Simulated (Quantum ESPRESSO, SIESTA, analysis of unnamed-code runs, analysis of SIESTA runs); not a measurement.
# Cu_i (4-fold void) in Cu2O (Pn-3m): how far do the levels depend on the k-points? (SIESTA), part 3 of 3

Question: at which Fermi levels does Cu_i (4-fold void) in Cu2O (Pn-3m) change its charge, and how much of the answer depends on the k-points? The model is a cell of 72 host atoms with 1 Cu put in.

SIESTA 5.4.2; SIESTA numerical-orbital DFT, PBEsol, DZP basis, PseudoDojo 0.4.1 potentials converted to PSML; charged supercells in a uniform background, point-charge correction with alignment at far sites.

So far. Step 3 (Relaxing each charge state): Against the host's sites the lattice moves most at charge −1 (0.54 Å); the smallest move among the states is 0.47 Å. Step 4 (Corrections and levels): So at this level: (+1/0) at 0.55 eV (0.69 without the correction) and (0/−1) at 0.89 eV (0.75 without the correction), in a gap of 0.46 eV. (+1/0) and (0/−1) lie outside the gap, so the charge beyond is not the lowest at any Fermi level in the gap, within the error of the correction.

In doubt: a PseudoDojo file used here is known to give poor structures and forces, which bears on pressures, cells, forces and phonons.

## (5) SIESTA, PBEsol, DZP, 2×2×2

Level of this step: SIESTA numerical-orbital DFT, PBEsol, DZP basis, PseudoDojo 0.4.1 potentials converted to PSML; single point of a defect supercell at fixed charge in a uniform background (SIESTA).

The k-points change from one point at (¼, ¼, ¼) to 2×2×2 shifted by half a step on the same structures. A defect state disperses through its periodic images, and a carrier in a host band fills it differently at other k-points; both move the energies of the states that hold these electrons.

defect.fdf

```
SystemName                      Cu49O24
SystemLabel                     defect
NumberOfSpecies                 2
NumberOfAtoms                   73
%block ChemicalSpeciesLabel
  1   29 Cu
  2    8 O
%endblock ChemicalSpeciesLabel
LatticeConstant                 1.0 Ang
%block LatticeVectors
     8.487276000     4.243638000     0.000000000
    -8.487276000     8.487276000     0.000000000
     0.000000000     0.000000000     8.487276000
%endblock LatticeVectors
AtomicCoordinatesFormat         Fractional
%block AtomicCoordinatesAndAtomicSpecies
     0.151990344     0.040224685     0.110771701  1
     0.498419438     0.368803764     0.128136519  1
[... 2 atom lines left out ...]
     0.467228590     0.116151637     0.072441264  1
[... 3 atom lines left out ...]
     0.716379908     0.318943086     0.398237786  1
[... 1 atom line left out ...]
     0.292259456     0.204577024     0.356860434  1
[... 5 atom lines left out ...]
     0.319219657     0.079047310     0.236802833  2
[... 15 atom lines left out ...]
     0.683874622     0.173802250     0.509331380  2
[... 39 atom lines left out ...]
     0.514290019     0.138589617     0.353015620  1
%endblock AtomicCoordinatesAndAtomicSpecies
%block kgrid.MonkhorstPack
    2   0   0  0.50
    0   2   0  0.50
    0   0   2  0.50
%endblock kgrid.MonkhorstPack
XC.Functional                   GGA
XC.Authors                      PBEsol
PAO.BasisSize                   DZP
PAO.EnergyShift                 0.005 Ry
Mesh.Cutoff                     300 Ry
NetCharge                       -1.0
OccupationFunction              FD
ElectronicTemperature           0.01 eV
MaxSCFIterations                150
SCF.MustConverge                true
SCF.Mixer.Method                Pulay
SCF.Mixer.Weight                0.2
SCF.Mixer.History               10
SCF.DM.Tolerance                1.0e-4
SCF.H.Tolerance                 1.0e-3 eV
WriteForces                     true
Charge.Mulliken                 end
SaveRho                         true
SaveElectrostaticPotential      true
Charge.Hirshfeld                end
Charge.Voronoi                  end
```

Command:

```sh
$ OMP_NUM_THREADS=1 siesta defect.fdf > defect.out
```

The program printed:

```text
Version         : 5.4.2

                           ***********************
                           *  WELCOME TO SIESTA  *
                           ***********************

[...]
reinit: Reading from file defect.fdf

reinit: -----------------------------------------------------------------------
reinit: System Name: Cu49O24
reinit: -----------------------------------------------------------------------
reinit: System Label: defect
reinit: -----------------------------------------------------------------------

initatom: Reading input for the pseudopotentials and atomic orbitals ----------
Species number:   1 Atomic number:   29 Label: Cu
Species number:   2 Atomic number:    8 Label: O

[... pseudopotential checks and orbital generation ...]

prinput: Basis input

PAO.BasisType split

%block ChemicalSpeciesLabel
    1   29 Cu                      # Species index, atomic number, species label
    2    8 O                       # Species index, atomic number, species label
%endblock ChemicalSpeciesLabel

%block PAO.Basis                 # Define Basis set
# WARNING: This information might be incomplete!
Cu                    5                    # Species label, number of l-shells
 n=3   0   1                         # n, l, Nzeta
   2.281
   1.000
 n=4   0   2                         # n, l, Nzeta
   6.817      4.710
   1.000      1.000
 n=3   1   1                         # n, l, Nzeta
   2.547
   1.000
 n=4   1   1                         # n, l, Nzeta
   6.817
   1.000
 n=3   2   2                         # n, l, Nzeta
   4.548      2.614
[...]
O                     2                    # Species label, number of l-shells
 n=2   0   2                         # n, l, Nzeta
[...]
(Free)E + p*V (eV/cell)  -263296.6839
Target enthalpy (eV/cell)  -263307.3783
[...]
siesta: Final energy (eV):
siesta:  Band Struct. =  -37355.980099
siesta:       Kinetic =  123302.799782
siesta:       Hartree =   92017.803993
siesta:         Exch. =  -31607.050889
siesta:         Corr. =   -1882.352913
siesta:   Exch.-corr. =  -33489.403802
siesta:  Ion-electron = -309691.510010
siesta:       Ion-ion = -135447.068301
siesta:         Total = -263307.378338
siesta:         Fermi =      -1.889659
[...]
siesta: Atomic forces (eV/Ang):
siesta:      1   -0.015534   -0.047672   -0.008948
siesta:      2    0.008853   -0.035750    0.008753
siesta:      3   -0.007851   -0.002184    0.029403
[...]
siesta:     72   -0.034346    0.004815   -0.011798
siesta:     73    0.004554    0.011214   -0.006193
siesta: ----------------------------------------
siesta:    Tot   -0.015205    0.002626   -0.027114
[...]
siesta: Stress tensor (static) (eV/Ang**3):
siesta:    -0.011788   -0.000783   -0.000970
siesta:    -0.000783   -0.011631   -0.000628
siesta:    -0.000970   -0.000628   -0.011567
[...]
siesta: Cell volume =        917.056799 Ang**3
[...]
siesta: Pressure (static):
siesta:                Solid            Molecule  Units
siesta:           0.00012701          0.00012898  Ry/Bohr**3
siesta:           0.01166166          0.01184282  eV/Ang**3
siesta:          18.68404586         18.97428527  kBar
[...]
mulliken: Qtot =     1076.000

Mulliken Atomic Populations:
Atom #   charge [q] valence [e]  Species
     1     0.424927   18.575073  Cu
     2     0.517619   18.482381  Cu
     3     0.513023   18.486977  Cu
[...]
13    -0.894264    6.894264  O
    14    -0.872981    6.872981  O
    15    -0.855772    6.855772  O
[...]
66     0.422417   18.577583  Cu
[...]
71    -0.892876    6.892876  O
    72    -0.879710    6.879710  O
    73     0.269358   18.730642  Cu
 Total    -1.000000

[...]
Job completed
```

On the kept structures the largest force at this level is 0.07 eV/Å, so they are close to rest here too.

At charge 0 filled and empty levels, counted over both spins and all k-points, touch or overlap: the last carrier shares a level or a band, or the held moment keeps an electron of one spin above an empty level of the other.

By state, in eV; the first energy still holds the atoms taken out or put in:

```csv
charge,moment (μB),"energy over the host, electrons at the valence top",point-charge term,potential shift at far sites,its spread,correction
−1,0,-5152.02,0.171,0.038,0.066,0.134
0,1,-5152.71,0.000,-,-,0.000
+1,0,-5153.35,0.171,-0.028,0.069,0.143
```

Against the first level the gap goes from 0.46 to 0.46 eV, and the level that moves most, (0/−1), from 0.89 to 0.82 eV. Both gaps come from the dense mesh of the unit cell, so this step does not test the gap.

## (6) Side by side

Gap and levels in eV, each above its own valence top:

```csv
level of method,gap,(+1/0),(0/−1),runs
"SIESTA, PBEsol, DZP, k = ¼",0.46,0.55,0.89,relaxations
"SIESTA, PBEsol, DZP, 2×2×2",0.46,0.50,0.82,single points
```

Values below zero or above the gap of their row lie outside the gap.

Formation energies in eV with the Fermi level at the valence top and the elements as references, each run at its own level:

```csv
level of method,+1,0,−1
"SIESTA, PBEsol, DZP, k = ¼",1.53,2.08,2.98
"SIESTA, PBEsol, DZP, 2×2×2",1.53,2.03,2.85
```

## (7) Summary of results

```yaml
gap_of_the_host_siesta_pbesol: 0.46 eV
level_plus_1_over_0_siesta_pbesol_dzp_k: 0.55 eV above the valence top, near a band edge before or after the correction
level_plus_1_over_0_siesta_pbesol_dzp_2x2x2: 0.50 eV above the valence top, near a band edge before or after the correction
```

At the level trusted most (SIESTA, PBEsol, DZP, 2×2×2) no transition falls inside the gap of 0.46 eV: charge +1 is lowest across it. (+1/0) and (0/−1) reach a band edge before or after the correction; the carrier may then sit in a band, where the point-charge correction doesn't apply and the value depends on how these k-points fill the band, which is not corrected here. Only the charges −1, 0 and +1 were placed; others may be stable too. What this leaves open: the images are only 8.5 Å apart; PBEsol makes the gap too small and tends to spread out bound carriers; where a gas molecule sets a chemical potential or the host's formation energy, its binding is uncorrected.

Calculation against experiment:

```
                  quantity  measured  PBEsol PseudoDojo, SIESTA
band gap (direct gap) (eV)      2.17            0.46 (-1.71 eV)
```

Measured values from arxiv:2103.03167 (2021).

**Verdict.** The band gap is off by -1.71 eV: a clear miss. Local and semilocal functionals usually give gaps below the measured ones. Zero-point and thermal motion shift the measured gap.

[Logs are printed without paths, hosts, clocks, repeated set-up lines and the standing remarks that a program may print on its own settings, such as how far it seeks lower states.]

[Hosts, paths, dates, database ids (printed as entryN), source tags and the programs' standing remarks are cut or masked in the printed files.]

[For some hosts the program warned that the k-mesh of the response run may be too coarse for force constants and the static dielectric constant; such warnings are not shown here.]

[Charge tables in the logs are Mulliken or Hirshfeld populations, whose sizes and signs can differ; where basis functions stand at a vacancy, SIESTA counts their charge against the missing atom's valence.]

[In relaxation paths of CP2K, step 0 can be the structure after the first move, since the trajectory file begins there, and the last row can be the final structure solved once more.]

[This study's Quantum ESPRESSO runs used version 7.5.]
